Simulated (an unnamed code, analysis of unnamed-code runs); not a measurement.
# A defect in a sheet: Cl_F-Lu_Pb in monolayer PbF4

Question: what does Cl_F-Lu_Pb cost in monolayer PbF4, which spin state does it take, and where do its states lie against the vacuum level? Model: a cell of 45 host atoms with 1 F and 1 Pb taken out and 1 Cl and 1 Lu put in, with vacuum above and below.

Main program and level: unnamed code; plane-wave PAW DFT, PBEsol; supercells relaxed in a periodic cell with vacuum, the primitive cell and the final single points with the Coulomb interaction cut along the normal.

## (1) Starting point

The cell holds 45 atoms: 8 Pb, 35 F, 1 Lu and 1 Cl. Its edges and angles: a = 12.999 Å, b = 12.999 Å, c = 35.000 Å, α = 90.0°, β = 90.0°, γ = 90.0°. It derives from PbF4 (PbF4 monolayer (from I4/mmm)), repeated 3×3×1. Vacuum lies along c. Nearest the centre at fractional (0.667, 0.667, 0.528): Cl43 at 0.98 Å, Lu41 at 0.98 Å, F44 at 2.38 Å, F45 at 2.38 Å, F29 at 2.38 Å, F40 at 2.38 Å, F42 at 2.94 Å, F13 at 4.44 Å.

Structure file:

```xyz
45
Lattice="12.9992 0.0000 0.0000 0.0000 12.9992 0.0000 0.0000 0.0000 35.0000" Properties=species:S:1:pos:R:3
Pb    0.0000    0.0000   17.5000
F     0.0000    0.0000   15.5395
F     0.0000    0.0000   19.4605
F     2.1665    0.0000   17.5000
F     0.0000    2.1665   17.5000
Pb    0.0000    4.3331   17.5000
F     0.0000    4.3331   15.5395
F     0.0000    4.3331   19.4605
F     2.1665    4.3331   17.5000
F     0.0000    6.4996   17.5000
Pb    0.0000    8.6662   17.5000
F     0.0000    8.6662   15.5395
F     0.0000    8.6662   19.4605
F     2.1665    8.6662   17.5000
F     0.0000   10.8327   17.5000
Pb    4.3331    0.0000   17.5000
F     4.3331    0.0000   15.5395
F     4.3331    0.0000   19.4605
F     6.4996    0.0000   17.5000
F     4.3331    2.1665   17.5000
Pb    4.3331    4.3331   17.5000
F     4.3331    4.3331   15.5395
F     4.3331    4.3331   19.4605
F     6.4996    4.3331   17.5000
F     4.3331    6.4996   17.5000
Pb    4.3331    8.6662   17.5000
F     4.3331    8.6662   15.5395
F     4.3331    8.6662   19.4605
F     6.4996    8.6662   17.5000
F     4.3331   10.8327   17.5000
Pb    8.6662    0.0000   17.5000
F     8.6662    0.0000   15.5395
F     8.6662    0.0000   19.4605
F    10.8327    0.0000   17.5000
F     8.6662    2.1665   17.5000
Pb    8.6662    4.3331   17.5000
F     8.6662    4.3331   15.5395
F     8.6662    4.3331   19.4605
F    10.8327    4.3331   17.5000
F     8.6662    6.4996   17.5000
Lu    8.6662    8.6662   17.5000
F     8.6662    8.6662   15.5395
Cl    8.6662    8.6662   19.4605
F    10.8327    8.6662   17.5000
F     8.6662   10.8327   17.5000
```

The cell's shortest repeat is 13.0 Å.

## (2) The perfect sheet

One layer is cut from the bulk crystal and relaxed, atoms and in-plane cell, with the Coulomb interaction cut along the normal so that the layer doesn't feel its images.

cell/input.yaml reads:

```yaml
crystal:
  lattice:
    - [4.247, 0.0, 0.0]
    - [0.0, 4.247, 0.0]
    - [0.0, 0.0, 27.9347]
  atoms:
    - { symbol: Pb, position: [0.0, 0.0, 0.5] }
    - { symbol: F, position: [0.0, 0.0, 0.4295733] }
    - { symbol: F, position: [0.0, 0.0, 0.5704267] }
    - { symbol: F, position: [0.5, 0.0, 0.5] }
    - { symbol: F, position: [0.0, 0.5, 0.5] }
  periodic: [true, true, false]
basis:
  ecutwfc: 420
  xc_grid: 2
hamiltonian:
  xc: pbesol
kpoints:
  mp_grid: { grid: [8, 8, 1] }
scf:
  occupations: { method: fermi_dirac, width: 0.02 }
  max_iter: 60
relax:
  f_tol: 0.005
  max_steps: 60
  cell: {}
output:
  forces: true
checkpoint:
  write: "../cell.run"
  compress: false
  write_wavefunctions: false
  write_every: 100000
```

Launch:

```
$ dft run input.yaml --threads 4 --pin off --max-ram 15073MiB --backend cpu --events-out ev --progress --plain --runs-dir out
```

Numbers of over 12 decimals in the logs are rounded to 6 here.

Log:

```text
[... repeated set-up lines and file paths are left out, and long positions are rounded to six places ...]
Warning: crystal.periodic: the lattice vector that does not repeat stood 0.000° off the slab's normal, 27.935 Å along it as the deck builds it. [...]
crystal.periodic: the lattice vector that does not repeat stood 0.000° off the slab's normal, 27.935 Å along it as the deck builds it. [...]
Engine: dft, aarch64-unknown-linux-gnu
Pseudopotentials: kind: paw
Pseudopotential: Pb, paw, valence charge 14, recommended cutoff 420 eV (normal), Pb.paw
Pseudopotential: F, paw, valence charge 7, recommended cutoff 420 eV (normal), F.paw
Functional definition: PBEsol
  exchange = pbesol_x
  correlation = pbesol_c
Crystal: 5 atoms, lattice volume = 571.221 Å³
Basis set: ecut = 420 eV, 11105 PW (Γ), exchange–correlation on 60×60×432 points (8 copies of the dense FFT grid, shifted against one another)
Bands: 26, of which v1, the nominal top of the filled ones, is band 21 counted from 1 (20 counted from 0)
Symmetry: 16 space group operations
Space group: P4/mmm (ITA 123), of the structure as read, at distance tolerance 8.3e-5 Å
k-points: 15 of 64
Non-local potential: Pb, projectors of the file, l = 0: 2, l = 1: 2, l = 2: 2, l = 3: 2
Non-local potential: F, projectors of the file, l = 0: 2, l = 1: 2, l = 2: 1
PAW form: soft (Blöchl's): semilocal exchange-correlation on the pseudo side does not see the compensation charge
PAW frozen core: Pb, regenerated for the run's functional, and the local potential with it (the file was generated under x = pbe(κ = 0.804, μ = 0.219515), c = pbe(β = 0.066725))
PAW frozen core: F, regenerated for the run's functional, and the local potential with it (the file was generated under x = pbe(κ = 0.804, μ = 0.219515), c = pbe(β = 0.066725))
PAW one-centre angular grid: Pb, 590 points (default); XC on 64 Gauss nodes
PAW one-centre angular grid: F, 110 points (default); XC on 64 Gauss nodes
Initial density: superposition of atomic densities (neutral atoms: chi_scale 0, normalization atom), corrected by the library's trained network
Initial wavefunctions: pseudopotential atomic-orbital guess
Functional: x = pbesol(κ = 0.804, μ = 0.123457), c = pbesol(β = 0.046)
SCF iter   1: F=—  HF=-14954.561654 eV  |F-HF|=—  |Δ(HF+E_count)|=         —  Δρ=5.68e-3  dr2=1.19e-1  ethr=1.77e-3  ⟨swp⟩=13.1  Hψ=2855  notcnv=0
preconditioner: auto → Resta (q_TF=auto, 1.766 Å⁻¹)  ε∞=1.3  [insulator: Δε(μ)=2.765 eV  Ē_g=17.182 eV  σ=0.020 eV  W_gap=1.00  n_scr=52 (ndim 8)  ℏωp=10.1 eV  f_vac=0.839  D(μ)=0.00/eV (n_scr^D=0)  ε∞_Penn≈1.3  vacuum switching on, ρ_ref=2.1e-2 e/Å³]
[...]
relax step   5: F+E_penalty+E_count = -14954.56477328 eV  Δ(F+E_penalty+E_count) = -2.286e-5 eV  max|allowed force component| = 7.939e-5 eV/Å  Δτ_max = 0.0004 Å  P = -0.000 N/m  Ω = 592.325 Å³  energy of the carried Pulay correction = -1.247e-2 eV  fix = [c, alpha, beta]  reactions: c +0.000 N/m  (6 SCF iters, dr2 threshold 3.61e-9 eV, accepted)
[...]
relax step   8: F+E_penalty+E_count = -14954.58200908 eV  Δ(F+E_penalty+E_count) = -1.454e-3 eV  max|allowed force component| = 3.869e-4 eV/Å  Δτ_max = 0.0000 Å  P = +0.033 N/m  Ω = 594.610 Å³  fix = [c, alpha, beta]  reactions: c +0.000 N/m  stress off target by 3.27e-2 N/m on what of the cell is left free  SCF on the basis re-selected at this cell (its energy is not comparable with the rows above)  (7 SCF iters)
basis re-selected at this cell: Δ(F+E_penalty+E_count) = -1.454e-3 eV, ΔP = +0.007 N/m vs the last step (what re-selecting the basis moved, of the pressure what is left beyond the Pulay correction that the steps carried, after the strain that the cell walked [...]
SCF converged after 7 iterations
Free energy (F): -14954.582009 eV
Harris-Foulkes:  -14954.582009 eV  (|F-HF|=2.13e-8)
Internal energy: -14954.582009 eV  (E = F + TS)
E sigma→0 (E₀):  -14954.582009 eV
Fermi energy:    -9.092286 eV
--- Per-component energies (eV) ---
  E_band       = -772.654911
  E_kinetic    = 1110.743134
  E_local      = -60194.338063  (includes V_loc(G=0)·N_el)
  E_nonlocal   = 653.149986
  E_hartree    = 29402.126172
  E_xc         = -525.282291
  E_vxc        = -528.269172  (∫ρ·V_xc dr)
  E_paw        = -11042.699130  (= ΣΔE_a)
  E_vpaw       = -618.201226  (= ΣTr[D̂ρ^β])
  E_aug_tail   = 0.008088  (compensation charges beyond the density's cutoff)
  E_ewald      = 25641.478209
  E_core_change = 0.231887  (= ΣΔE_core)
  E_smearing   = -0.000000  (= −TS)
  E_closure    = 0.000000  (closes the sum)
  Σ components = -14954.582009   (vs F -14954.582009, Δ=0.00e0)
--- Forces (eV/Å), atoms counted from 1 ---
  atom   1  Pb     0.00000000     0.00000000     0.00000000
  atom   2  F      0.00000000     0.00000000    -0.00038686
  atom   3  F      0.00000000     0.00000000     0.00038686
  atom   4  F      0.00000000     0.00000000     0.00000000
  atom   5  F     -0.00000000     0.00000000     0.00000000
  max |Σ_I F_I| component: 1.06e-29 eV/Å
--- 2D stress c σ (N/m, compression-positive) ---
        0.032738       0.000000       0.000000
        0.000000       0.032738       0.000000
        0.000000       0.000000       0.000000
  P = ½ c Tr σ = 0.0327 N/m
--- Relaxed structure (6 steps of the walk, 6 accepted, 2 SCFs on fresh bases) ---
  F+E_penalty+E_count = -14954.58200908 eV   max|allowed force component| = 3.869e-4 eV/Å   (the final SCF, on the basis selected at the relaxed cell)
  cell:  # Å, volume = 594.6100 Å³
    - [4.333075, 0, 0.0]
    - [0, 4.333075, 0.0]
    - [0.0, 0.0, 31.66939494596]
  atoms:
    - { symbol: Pb, position: [0, 0, 0.441036] }
    - { symbol: F, position: [0, 0, 0.379132] }
    - { symbol: F, position: [0, 0, 0.502940] }
    - { symbol: F, position: [0.5, 0, 0.441036] }
    - { symbol: F, position: [0, 0.5, 0.441036] }
```

It took 20 s on 4 threads of Arm Neoverse V2, shared host; peak memory 0.89 GiB; 78 s of CPU time.

The in-plane vectors went from 4.247 and 4.247 Å, as in the bulk, to 4.333 and 4.333 Å; the layer is 3.92 Å thick between its outer atoms.

## (3) Does the sheet stay flat and symmetric?

The defect-free supercell is relaxed from atoms displaced by 0.08 Å at random. A buckling or a charge-density wave of the sheet itself would otherwise be counted to the defect.

pristine.relax/input.yaml reads:

```yaml
crystal:
  lattice:
    - [12.9992252497, 0.0, 0.0]
    - [0.0, 12.9992252497, 0.0]
    - [0.0, 0.0, 16.0]
  atoms:
    - { symbol: Pb, position: [0.0, 0.0, 0.5] }
    - { symbol: F, position: [0.0, 0.0, 0.3774714106] }
    - { symbol: F, position: [0.0, 0.0, 0.6225285894] }
    - { symbol: F, position: [0.1666666667, 0.0, 0.5] }
[... 35 atom lines left out ...]
    - { symbol: F, position: [0.6666666667, 0.5, 0.5] }
    - { symbol: Pb, position: [0.6666666667, 0.6666666667, 0.5] }
    - { symbol: F, position: [0.6666666667, 0.6666666667, 0.3774714106] }
    - { symbol: F, position: [0.6666666667, 0.6666666667, 0.6225285894] }
    - { symbol: F, position: [0.8333333333, 0.6666666667, 0.5] }
    - { symbol: F, position: [0.6666666667, 0.8333333333, 0.5] }
basis:
  ecutwfc: 420
  xc_grid: 2
hamiltonian:
  xc: pbesol
kpoints:
  mp_grid: { grid: [1, 1, 1] }
scf:
  occupations: { method: fermi_dirac, width: 0.01 }
  max_iter: 60
output:
  forces: true
relax:
  f_tol: 0.015
  max_steps: 100
  random_displacement: { amplitude: 0.08, seed: 7864 }
```

Log:

```text
[...]
Crystal: 45 atoms, lattice volume = 2703.678 Å³
Basis set: ecut = 420 eV, 52869 PW (Γ), exchange–correlation on 180×180×216 points (8 copies of the dense FFT grid, shifted against one another)
Bands: 234, of which v1, the nominal top of the filled ones, is band 189 counted from 1 (188 counted from 0)
Symmetry: 1 space group operations
k-points: 1
[...]
SCF iter   1: F=—  HF=-134590.059583 eV  |F-HF|=—  |Δ(HF+E_count)|=         —  Δρ=7.52e-3  dr2=9.93e-1  ethr=1.77e-3  ⟨swp⟩=8.0  Hψ=1093  notcnv=0  defer=17
[...]
SCF iter   8: F=-134589.810497 eV  HF=-134589.810497 eV  |F-HF|=5.27e-7  |Δ(HF+E_count)|=   2.01e-5  Δρ=9.29e-6  dr2=1.52e-6  ethr=1.49e-9  ⟨swp⟩=5.0  Hψ=817  notcnv=0
SCF 1 converged in 8 iterations: F = -134589.810497 eV  dr2 = 1.52e-6
[...]
- { symbol: Pb, position: [0.000380, 0.332769, 0.501456] }
    - { symbol: F, position: [0.000553, 0.332206, 0.378953] }
    - { symbol: F, position: [4.250806406123494e-6, 0.332590, 0.623955] }
    - { symbol: F, position: [0.167095, 0.333624, 0.502065] }
    - { symbol: F, position: [0.001361, 0.499396, 0.500752] }
    - { symbol: Pb, position: [0.000562, 0.665998, 0.501272] }
[...]
- { symbol: Pb, position: [0.333431, 0.000350, 0.498904] }
[...]
- { symbol: Pb, position: [0.333751, 0.333668, 0.501139] }
[...]
- { symbol: Pb, position: [0.333997, 0.667125, 0.497043] }
[...]
- { symbol: Pb, position: [0.666865, 7.991826004286188e-5, 0.502692] }
[...]
- { symbol: Pb, position: [0.666961, 0.333383, 0.501110] }
[...]
- { symbol: Pb, position: [0.667234, 0.666714, 0.497848] }
    - { symbol: F, position: [0.672111, 0.668756, 0.375416] }
    - { symbol: F, position: [0.662507, 0.664333, 0.620297] }
    - { symbol: F, position: [0.833847, 0.664128, 0.501910] }
    - { symbol: F, position: [0.669727, 0.833363, 0.500215] }
[key lines of the parts left out:]
SCF converged after 8 iterations
Free energy (F): -134591.177096 eV
Fermi energy:    -6.145545 eV
```

Wall time 66 s (4 threads); peak memory 2.2 GiB; 4.3 min of CPU time.

At the zone centre alone the symmetric supercell lies within 2 meV an atom of the primitive cell's dense mesh.

It ends 0.002 eV below the symmetric cell, so the symmetric sheet is kept as the host.

## (4) Band edges against the vacuum level

With the interaction cut along the normal, the potential far from the sheet is the zero of energy, so band edges and defect states of different cells share one scale, as long as a cell has no dipole along the normal.

host/input.yaml reads:

```yaml
crystal:
  lattice:
    - [4.3330750832, 0.0, 0.0]
    - [0.0, 4.3330750832, 0.0]
    - [0.0, 0.0, 35.0]
  atoms:
    - { symbol: Pb, position: [0.0, 0.0, 0.5] }
    - { symbol: F, position: [0.0, 0.0, 0.4439869305] }
    - { symbol: F, position: [0.0, 0.0, 0.5560130695] }
    - { symbol: F, position: [0.5, 0.0, 0.5] }
    - { symbol: F, position: [0.0, 0.5, 0.5] }
  periodic: [true, true, false]
basis:
  ecutwfc: 420
  xc_grid: 2
hamiltonian:
  xc: pbesol
kpoints:
  mp_grid: { grid: [3, 3, 1] }
  band_path: { path: [VBM, CBM], npoints: 1 }
scf:
  occupations: { method: fixed }
  max_iter: 60
output:
  forces: true
  eigenvalues: true
  write_potential: true
  volumetric_format: npy
```

Log:

```text
[...]
Crystal: 5 atoms, lattice volume = 657.144 Å³
Basis set: ecut = 420 eV, 12837 PW (Γ), exchange–correlation on 60×60×480 points (8 copies of the dense FFT grid, shifted against one another)
Bands: 26, of which v1, the nominal top of the filled ones, is band 21 counted from 1 (20 counted from 0)
Symmetry: 16 space group operations
[...]
k-points: 3 of 9
[...]
SCF iter   1: F=—  HF=-14954.601329 eV  |F-HF|=—  |Δ(HF+E_count)|=         —  Δρ=5.09e-3  dr2=1.09e-1  ethr=1.77e-3  ⟨swp⟩=6.7  Hψ=400  notcnv=0  defer=8
[...]
SCF iter   7: F=-14954.574900 eV  HF=-14954.574900 eV  |F-HF|=1.12e-7  |Δ(HF+E_count)|=   3.07e-6  Δρ=3.35e-6  dr2=3.80e-8  ethr=2.38e-10  ⟨swp⟩=27.0  Hψ=1014  notcnv=0
SCF 1 converged in 7 iterations: F = -14954.574900 eV  dr2 = 3.80e-8
[...]
NSCF: frozen V_eff on 10 k-points
[...]
WARN: The output density's exchange-correlation potential varies sharply where the density is thin. Do not read a vacuum level from v_tot or v_xc, or from such a field of the output density. [...]
SCF converged after 7 iterations
Free energy (F): -14954.574900 eV
[...]
Internal energy: -14954.574900 eV  (E = F + TS)
E sigma→0 (E₀):  -14954.574900 eV
Fermi energy:    -10.547817 eV
[...]
--- Forces (eV/Å), atoms counted from 1 ---
  atom   1  Pb    -0.00000000     0.00000000     0.00000000
  atom   2  F      0.00000000     0.00000000     0.01014718
  atom   3  F      0.00000000     0.00000000    -0.01014718
  atom   4  F      0.00000000     0.00000000     0.00000000
  atom   5  F      0.00000000     0.00000000     0.00000000
  max |Σ_I F_I| component: 1.03e-29 eV/Å
--- Band table (eV) ---
[...]
[... further k-points left out ...]
  ° read free of the cell's end (the report's vacuum.weakly_bound_levels)
```

It took 4.5 s on 4 threads; peak memory 0.69 GiB; 16 s of CPU time.

The band edges were searched for over the zone, on the density of this mesh. The valence top lies 10.51 eV and the conduction bottom 7.74 eV below the vacuum level: a gap of 2.78 eV.

[end of part 1 of 3]

[Logs are printed without paths, hosts, clocks, repeated set-up lines and the standing remarks that a program may print on its own settings, such as how far it seeks lower states.]

[Hosts, paths, dates, database ids (printed as entryN), source tags and the programs' standing remarks are cut or masked in the printed files.]

[Maps of the electrostatic potential energy from the unnamed code leave out the sawtooth potential of an applied field or a dipole correction, so their vacuum need not be flat.]
